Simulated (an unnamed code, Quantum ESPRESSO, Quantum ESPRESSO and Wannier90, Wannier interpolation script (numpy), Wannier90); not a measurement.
**Spin Hall response of LiAu**

How well does LiAu turn a charge current into a spin current?

Calculated with Quantum ESPRESSO and Wannier90; PBEsol, plane waves, spinors with spin–orbit coupling; Wannier interpolation.

### Step 1. The structure

Symmetry: Pm-3m, No. 221, cubic system. The conventional cell has a = 3.084 Å, b = 3.084 Å, c = 3.084 Å, α = 90.00°, β = 90.00°, γ = 90.00°. Nearest to Li lie 8 Au at 2.67 Å. Nearest to Au lie 8 Li at 2.67 Å. Farther neighbours are not listed.

The cell is taken from the Materials Project. The cell comes from a database of computed structures and need not be a phase that has been made.

### Step 2. SCF on spinors

Without spin–orbit coupling the spin Hall conductivity of a non-magnetic crystal vanishes, so the run uses two-component states. It also sets the energy scale for the windows of the Wannier step.

scf.in

```
&control
  calculation = 'scf', prefix = 'w', outdir = './tmp', pseudo_dir = './pseudo'
/
&system
  ibrav = 0, nat = 2, ntyp = 2
  ecutwfc = 65
  occupations = 'smearing', smearing = 'fd', degauss = 0.003675
  nbnd = 39
  noncolin = .true., lspinorb = .true.
/
&electrons
  conv_thr = 1e-09, mixing_beta = 0.4, mixing_mode = 'plain', electron_maxstep = 100
/
CELL_PARAMETERS angstrom
 3.08394824 0.00000000 0.00000000
 0.00000000 3.08394824 0.00000000
 0.00000000 0.00000000 3.08394824
ATOMIC_SPECIES
 Li 1.0 Li.upf
 Au 1.0 Au.upf
ATOMIC_POSITIONS crystal
 Li 0.00000000 0.00000000 0.00000000
 Au 0.50000000 0.50000000 0.50000000
K_POINTS automatic
 7 7 7 0 0 0
```

The run is started by

```console
$ OMP_NUM_THREADS=1 mpirun -n 2 pw.x -nk 2 -in scf.in > scf.out
```

The program printed:

```text
[excerpt: banner, timings and solver notes left out]
Program PWSCF v.7.5 starts
     bravais-lattice index     =            0
     lattice parameter (alat)  =       5.8278  a.u.
     unit-cell volume          =     197.9328 (a.u.)^3
     number of atoms/cell      =            2
     number of atomic types    =            2
     number of electrons       =        22.00
     number of Kohn-Sham states=           39
     kinetic-energy cutoff     =      65.0000  Ry
     charge density cutoff     =     260.0000  Ry
     scf convergence threshold =      1.0E-09
     mixing beta               =       0.4000
     number of iterations used =            8  plain     mixing
     Exchange-correlation= PBESOL
                           (   1   4  10   8   0   0   0)
     Non magnetic calculation with spin-orbit
     celldm(1)=   5.827818  celldm(2)=   0.000000  celldm(3)=   0.000000
     celldm(4)=   0.000000  celldm(5)=   0.000000  celldm(6)=   0.000000
     crystal axes: (cart. coord. in units of alat)
               a(1) = (   1.000000   0.000000   0.000000 )
               a(2) = (   0.000000   1.000000   0.000000 )
               a(3) = (   0.000000   0.000000   1.000000 )
     reciprocal axes: (cart. coord. in units 2 pi/alat)
               b(1) = (  1.000000  0.000000  0.000000 )
               b(2) = (  0.000000  1.000000  0.000000 )
               b(3) = (  0.000000  0.000000  1.000000 )
     PseudoPot. # 1 for Li read from file:
     ./pseudo/Li.upf
     Pseudo is Norm-conserving, Zval =  3.0
     Generated using ONCVPSP code by D. R. Hamann
     PseudoPot. # 2 for Au read from file:
     ./pseudo/Au.upf
     Pseudo is Norm-conserving + core correction, Zval = 19.0
     Generated using ONCVPSP code by D. R. Hamann
     atomic species   valence    mass     pseudopotential
     Li                3.00     1.00000     Li( 1.00)
     Au               19.00     1.00000     Au( 1.00)
     48 Sym. Ops., with inversion, found
   Cartesian axes
     site n.     atom                  positions (alat units)
         1        Li     tau(   1) = (   0.0000000   0.0000000   0.0000000  )
         2        Au     tau(   2) = (   0.5000000   0.5000000   0.5000000  )
     number of k points=    20  Fermi-Dirac smearing, width (Ry)=  0.0037
                       cart. coord. in units 2pi/alat
        k(    1) = (   0.0000000   0.0000000   0.0000000), wk =   0.0029155
        k(    2) = (   0.0000000   0.0000000   0.1428571), wk =   0.0174927
[... cut ...]
   -31.8680 -31.8680   7.5558   7.5558   7.5675   7.5675   8.7007   8.7007
     8.8556   8.8556   9.5235   9.5235  10.0592  10.0592  17.4155  17.4155
    17.8276  17.8276  20.1564  20.1564  24.4475  24.4475  24.9763  24.9763
    25.1152  25.1152  30.7067  30.7067  33.2118  33.2152  33.2161
          k = 0.2857 0.2857 0.4286 (  1745 PWs)   bands (ev):
   -92.5928 -92.5928 -56.2794 -56.2794 -39.6935 -39.6935 -39.6759 -39.6759
   -31.8659 -31.8659   7.3958   7.3958   7.5186   7.5186   8.5184   8.5184
     9.1387   9.1387   9.7181   9.7181  11.7485  11.7485  14.9528  14.9528
    19.5124  19.5124  20.2758  20.2758  22.1814  22.1814  23.9578  23.9578
    25.4592  25.4592  28.4359  28.4359  34.1976  34.1976  36.1432
          k = 0.2857 0.4286 0.4286 (  1754 PWs)   bands (ev):
   -92.5925 -92.5925 -56.2815 -56.2815 -39.7000 -39.7000 -39.6826 -39.6826
   -31.8639 -31.8639   7.1767   7.1767   7.4054   7.4054   8.3082   8.3082
     9.4401   9.4401  10.4179  10.4179  13.0800  13.0800  15.4543  15.4543
    17.0300  17.0300  21.0372  21.0372  22.0888  22.0888  23.6597  23.6597
    23.9636  23.9636  25.6574  25.6574  36.6116  36.6116  37.8201
          k = 0.4286 0.4286 0.4286 (  1754 PWs)   bands (ev):
   -92.5920 -92.5920 -56.2835 -56.2835 -39.6978 -39.6978 -39.6977 -39.6977
   -31.8616 -31.8616   7.0919   7.0919   7.0953   7.0953   7.9778   7.9778
    10.3892  10.3892  10.4836  10.4836  14.5247  14.5247  16.7540  16.7540
    17.7046  17.7046  19.4263  19.4263  21.4137  21.4137  21.4144  21.4144
    22.8188  22.8188  23.5517  23.5517  39.8725  39.8743  39.8761
     the Fermi energy is    13.0554 ev
!    total energy              =    -309.69563612 Ry
     estimated scf accuracy    <          1.7E-11 Ry
     smearing contrib. (-TS)   =      -0.00069909 Ry
     internal energy E=F+TS    =    -309.69493703 Ry
     The total energy is F=E-TS. E is the sum of the following terms:
     one-electron contribution =    -131.41269513 Ry
     hartree contribution      =      71.20612013 Ry
     xc contribution           =     -53.66535333 Ry
     ewald contribution        =    -195.82300871 Ry
     convergence has been achieved in   9 iterations
     XML data file, charge density, pseudopotentials, collected wavefunctions
     Called by init_run:
     Called by electrons:
     Called by c_bands:
     Called by *egterg:
     Called by h_psi:
                                        0.00s GPU  (     369 calls)
     General routines
     Parallel routines
=------------------------------------------------------------------------------=
   JOB DONE.
=------------------------------------------------------------------------------=
=------------------------------------------------------------------------------=
   JOB DONE.
=------------------------------------------------------------------------------=
```

Wall time 15 s (2 MPI ranks of Arm Neoverse V2, shared host); 30 s of CPU time.

This step gave:

| Item | Value |
| --- | --- |
| Fermi energy | 13.06 eV |

The run, held to time reversal, converged; its Fermi energy lies at 13.06 eV on this program's zero.

### Step 3. States along a path

A path that lies mostly off the mesh serves as the test of the interpolation.

bands.in

```
&control
  calculation = 'bands', prefix = 'w', outdir = './tmp', pseudo_dir = './pseudo', verbosity = 'low'
/
&system
  ibrav = 0, nat = 2, ntyp = 2
  ecutwfc = 65
  occupations = 'smearing', smearing = 'fd', degauss = 0.003675
  nbnd = 39
  noncolin = .true., lspinorb = .true.
/
&electrons
  conv_thr = 1e-09, mixing_beta = 0.4, mixing_mode = 'plain', electron_maxstep = 100, diago_full_acc = .true.
/
CELL_PARAMETERS angstrom
 3.08394824 0.00000000 0.00000000
 0.00000000 3.08394824 0.00000000
 0.00000000 0.00000000 3.08394824
ATOMIC_SPECIES
 Li 1.0 Li.upf
 Au 1.0 Au.upf
ATOMIC_POSITIONS crystal
 Li 0.00000000 0.00000000 0.00000000
 Au 0.50000000 0.50000000 0.50000000
K_POINTS crystal_b
6
 0.00000000 0.00000000 0.00000000 10
 0.00000000 0.50000000 0.00000000 10
 0.50000000 0.50000000 0.00000000 10
 0.00000000 0.00000000 0.00000000 10
 0.50000000 0.50000000 0.50000000 10
 0.00000000 0.50000000 0.00000000 10
```

The run is started by

```console
$ OMP_NUM_THREADS=1 mpirun -n 2 pw.x -nk 2 -in bands.in > bands.out
```

The program printed:

```text
[excerpt: banner, timings and solver notes left out]
[banner, memory and clock lines left out]
     bravais-lattice index     =            0
     lattice parameter (alat)  =       5.8278  a.u.
     unit-cell volume          =     197.9328 (a.u.)^3
     number of atoms/cell      =            2
     number of atomic types    =            2
     number of electrons       =        22.00
     number of Kohn-Sham states=           39
     kinetic-energy cutoff     =      65.0000  Ry
     charge density cutoff     =     260.0000  Ry
     Exchange-correlation= PBESOL
[...]
26.4325  26.4325  28.3440  28.3440  28.9566  28.9566  32.8408
          k = 0.0000 0.5000 0.0000 (  1750 PWs)   bands (ev):
   -92.5943 -92.5943 -56.2723 -56.2723 -39.6882 -39.6882 -39.6353 -39.6353
   -31.8723 -31.8723   6.3876   6.3876   7.3400   7.3400   8.4352   8.4352
     9.1347   9.1347  10.1114  10.1114  11.2784  11.2784  11.7466  11.7466
    24.2948  24.2948  24.4578  24.4578  25.6594  25.6594  25.8086  25.8086
    25.8162  25.8162  27.2436  27.2436  28.8446  28.8446  32.7785
     XML data file, pseudopotentials, collected wavefunctions
                                        0.00s GPU  (     910 calls)
                                        0.00s GPU  (     910 calls)
```

Wall time 26 s (2 MPI ranks); 53 s of CPU time.

### Step 4. Non-self-consistent run

This interface needs every point of a uniform mesh, without symmetry, and many empty states for the outer window.

nscf.in

```
&control
  calculation = 'nscf', prefix = 'w', outdir = './tmp', pseudo_dir = './pseudo', verbosity = 'low'
/
&system
  ibrav = 0, nat = 2, ntyp = 2
  ecutwfc = 65
  occupations = 'smearing', smearing = 'fd', degauss = 0.003675
  nbnd = 64
  noncolin = .true., lspinorb = .true.
  nosym = .true., noinv = .true.
/
&electrons
  conv_thr = 1e-09, mixing_beta = 0.4, mixing_mode = 'plain', electron_maxstep = 100, diago_full_acc = .true.
/
CELL_PARAMETERS angstrom
 3.08394824 0.00000000 0.00000000
 0.00000000 3.08394824 0.00000000
 0.00000000 0.00000000 3.08394824
ATOMIC_SPECIES
 Li 1.0 Li.upf
 Au 1.0 Au.upf
ATOMIC_POSITIONS crystal
 Li 0.00000000 0.00000000 0.00000000
 Au 0.50000000 0.50000000 0.50000000
K_POINTS crystal
125
 0.0000000000 0.0000000000 0.0000000000 0.00800000
 0.0000000000 0.0000000000 0.2000000000 0.00800000
 0.0000000000 0.0000000000 0.4000000000 0.00800000
 ... (the rest of the uniform mesh)
```

The run is started by

```console
$ OMP_NUM_THREADS=1 mpirun -n 2 pw.x -nk 2 -in nscf.in > nscf.out
```

The program printed:

```text
[excerpt: banner, timings and solver notes left out]
[banner, memory and clock lines left out]
     bravais-lattice index     =            0
     lattice parameter (alat)  =       5.8278  a.u.
     unit-cell volume          =     197.9328 (a.u.)^3
     number of atoms/cell      =            2
     number of atomic types    =            2
     number of electrons       =        22.00
     number of Kohn-Sham states=           64
     kinetic-energy cutoff     =      65.0000  Ry
     charge density cutoff     =     260.0000  Ry
[...]
Dense  grid:    13949 G-vectors     FFT dimensions: (  30,  30,  30)
     The potential is recalculated from file :
     ./tmp/w.save/charge-density
     Starting wfcs are   24 randomized atomic wfcs +   40 random wfcs
     Band Structure Calculation
     End of band structure calculation
     Number of k-points >= 100: set verbosity='high' to print the bands.
     the Fermi energy is    13.4379 ev
     (compare with:    13.0554 eV, computed in scf)
     XML data file, pseudopotentials, collected wavefunctions
                                        0.00s GPU  (    2185 calls)
                                        0.00s GPU  (    2185 calls)
```

The job ended after 2.1 min (2 MPI ranks; 4.2 min of CPU time).

### Step 5. Overlaps, projections and spin matrices

Overlaps between neighbouring points give spreads and the position operator; the spin matrices serve the spin current.

pw2wan.in

```
&inputpp
  outdir = './tmp', prefix = 'w', seedname = 'w'
  write_mmn = .true., write_amn = .true., write_spn = .true., spn_formatted = .true.
/
```

The run is started by

```console
$ OMP_NUM_THREADS=1 mpirun -n 2 pw2wannier90.x -in pw2wan.in > pw2wannier90.out
```

The program printed:

```text
[excerpt: banner, timings and solver notes left out]
[banner, memory and clock lines left out]
     Reading nscf_save data
     ./tmp/w.save/
     IMPORTANT: XC functional enforced from input :
     Exchange-correlation= PBESOL
                           (   1   4  10   8   0   0   0)
     Any further DFT definition will be discarded
     Please, verify this is what you really want
     Reading collected, re-writing distributed wavefunctions
      Spin CASE ( non-collinear )
  Wannier mode is: standalone
  -----------------
  *** Reading nnkp
  -----------------
[...]
0.000000    0.000000    0.000000  1  1  1    1.000000
[... cut ...]
  *** Compute  A projections
  Number of local k points =      125
  AMN calculated
  ---------------
  *** Compute  M
  ---------------
  Number of local k points =      125
  MMN calculated
  ------------------
  *** Compute  Spin
  ------------------
  Number of local k points =      125
  SPIN calculated
  *** Orbital terms are not computed
  *** SHC terms are not computed
  ----------------
  *** Write bands
  ----------------
  *** Plot info is not printed
  *** Parity info is not printed
  ------------
  *** Stop pp
  ------------
     Internal routines:
     Internal routines:
```

Elapsed: 34 s, on 2 MPI ranks.

### Step 6. Wannier90

The subspace is chosen for smoothness across the zone with the frozen states kept; with no localisation steps the functions are the projections of the trial orbitals on that subspace.

w.win

```
num_wann = 26
num_bands = 54
exclude_bands = 1-10
dis_win_max = 47.68
dis_froz_max = 16.06
dis_num_iter = 100
dis_conv_tol = 1e-7
dis_mix_ratio = 0.8
num_iter = 0
conv_tol = 1e-6
conv_window = 4
num_print_cycles = 50
guiding_centres = true
spinors = true
spn_formatted = true
write_u_matrices = true
begin projections
f=0.000000,0.000000,0.000000:s;p
f=0.500000,0.500000,0.500000:s;p;d
end projections
begin unit_cell_cart
ang
 3.08394824 0.00000000 0.00000000
 0.00000000 3.08394824 0.00000000
 0.00000000 0.00000000 3.08394824
end unit_cell_cart
begin atoms_frac
Li 0.00000000 0.00000000 0.00000000
Au 0.50000000 0.50000000 0.50000000
end atoms_frac
mp_grid = 5 5 5
begin kpoints
 0.0000000000 0.0000000000 0.0000000000
 0.0000000000 0.0000000000 0.2000000000
 0.0000000000 0.0000000000 0.4000000000
 ... (the rest of the uniform mesh)
end kpoints
```

The run is started by

```console
$ OMP_NUM_THREADS=1 mpirun -n 2 wannier90.x w > wannier90.out
```

The program printed:

```text
[excerpt: banners, tables of k-points and intermediate centres left out]
                                    SYSTEM
                                    ------
                              Lattice Vectors (Ang)
                    a_1     3.083948   0.000000   0.000000
                    a_2     0.000000   3.083948   0.000000
                    a_3     0.000000   0.000000   3.083948
                   Unit Cell Volume:      29.33062  (Ang^3)
                        Reciprocal-Space Vectors (Ang^-1)
                    b_1     2.037384   0.000000   0.000000
                    b_2     0.000000   2.037384   0.000000
                    b_3     0.000000   0.000000   2.037384
 *----------------------------------------------------------------------------*
 |   Site       Fractional Coordinate          Cartesian Coordinate (Ang)     |
 +----------------------------------------------------------------------------+
 | li   1   0.00000   0.00000   0.00000   |    0.00000   0.00000   0.00000    |
 | au   1   0.50000   0.50000   0.50000   |    1.54197   1.54197   1.54197    |
 *----------------------------------------------------------------------------*
                                ------------
                                K-POINT GRID
                                ------------
             Grid size =  5 x  5 x  5      Total points =  125
 *---------------------------------- MAIN ------------------------------------*
 |  Number of Wannier Functions               :                26             |
 |  Number of Objective Wannier Functions     :                26             |
 |  Number of input Bloch states              :                54             |
[... cut ...]
 *------------------------------- WANNIERISE ---------------------------------*
[... further iterations ...]
 | Iter  Delta Spread     RMS Gradient      Spread (Ang^2)  |<-- CONV
 +--------------------------------------------------------------------+<-- CONV
 Initial State
      0     0.358E+02     0.0000000000       35.8327083320  <-- CONV
 Final State
  WF centre and spread    1  ( -0.000000, -0.000000, -0.000000 )     1.79260751
  WF centre and spread    2  (  0.000000,  0.000000,  0.000000 )     1.79260751
  WF centre and spread    3  (  0.000000, -0.000000,  0.000000 )     1.39622908
  WF centre and spread    4  (  0.000000, -0.000000, -0.000000 )     1.39622908
  WF centre and spread    5  (  0.000000, -0.000000, -0.000000 )     1.39622769
  WF centre and spread    6  ( -0.000000, -0.000000, -0.000000 )     1.39622769
  WF centre and spread    7  ( -0.000000, -0.000000, -0.000000 )     1.39622769
  WF centre and spread    8  (  0.000000, -0.000000, -0.000000 )     1.39622769
  WF centre and spread    9  (  1.541974,  1.541974,  1.541974 )     1.77062958
  WF centre and spread   10  (  1.541974,  1.541974,  1.541974 )     1.77062958
  WF centre and spread   11  (  1.541974,  1.541974,  1.541974 )     2.07502850
  WF centre and spread   12  (  1.541974,  1.541974,  1.541974 )     2.07502850
  WF centre and spread   13  (  1.541974,  1.541974,  1.541974 )     2.07504520
  WF centre and spread   14  (  1.541974,  1.541974,  1.541974 )     2.07504520
  WF centre and spread   15  (  1.541974,  1.541974,  1.541974 )     2.07504520
  WF centre and spread   16  (  1.541974,  1.541974,  1.541974 )     2.07504520
  WF centre and spread   17  (  1.541974,  1.541974,  1.541974 )     0.79786829
  WF centre and spread   18  (  1.541974,  1.541974,  1.541974 )     0.79786829
  WF centre and spread   19  (  1.541974,  1.541974,  1.541974 )     0.78119224
  WF centre and spread   20  (  1.541974,  1.541974,  1.541974 )     0.78119224
  WF centre and spread   21  (  1.541974,  1.541974,  1.541974 )     0.78119224
  WF centre and spread   22  (  1.541974,  1.541974,  1.541974 )     0.78119224
  WF centre and spread   23  (  1.541974,  1.541974,  1.541974 )     0.79786836
  WF centre and spread   24  (  1.541974,  1.541974,  1.541974 )     0.79786836
  WF centre and spread   25  (  1.541974,  1.541974,  1.541974 )     0.78119258
  WF centre and spread   26  (  1.541974,  1.541974,  1.541974 )     0.78119258
  Sum of centres and spreads ( 27.755534, 27.755534, 27.755534 )    35.83270833
         Spreads (Ang^2)       Omega I      =    21.210240350
        ================       Omega D      =     0.000513249
                               Omega OD     =    14.621954734
    Final Spread (Ang^2)       Omega Total  =    35.832708332
 Writing checkpoint file w.chk... done
 *---------------------------------------------------------------------------*
 |                               PLOTTING                                    |
 *---------------------------------------------------------------------------*
 All done: wannier90 exiting
```

Numbers from this step:

```
gauge-invariant spread : 21.21 Å²
diagonal spread        : 5.13e-4 Å²
off-diagonal spread    : 14.62 Å²
total spread           : 35.83 Å²
```

(Continued in part 2 of 2.)

[Logs and program files are shortened in this print: banners, set-up blocks, solver, clock and traceback lines can be left out without a mark of their own.]

[Logs are printed without paths, hosts, clocks, repeated set-up lines and the standing remarks that a program may print on its own settings, such as how far it seeks lower states.]

[Hosts, paths, dates, database ids (printed as entryN), source tags and the programs' standing remarks are cut or masked in the printed files.]

[Where a cell is said to come from a database of computed structures, the database is the Materials Project.]

[Lattice constants of own cells that a recipe calls measured were typed without a cited source.]
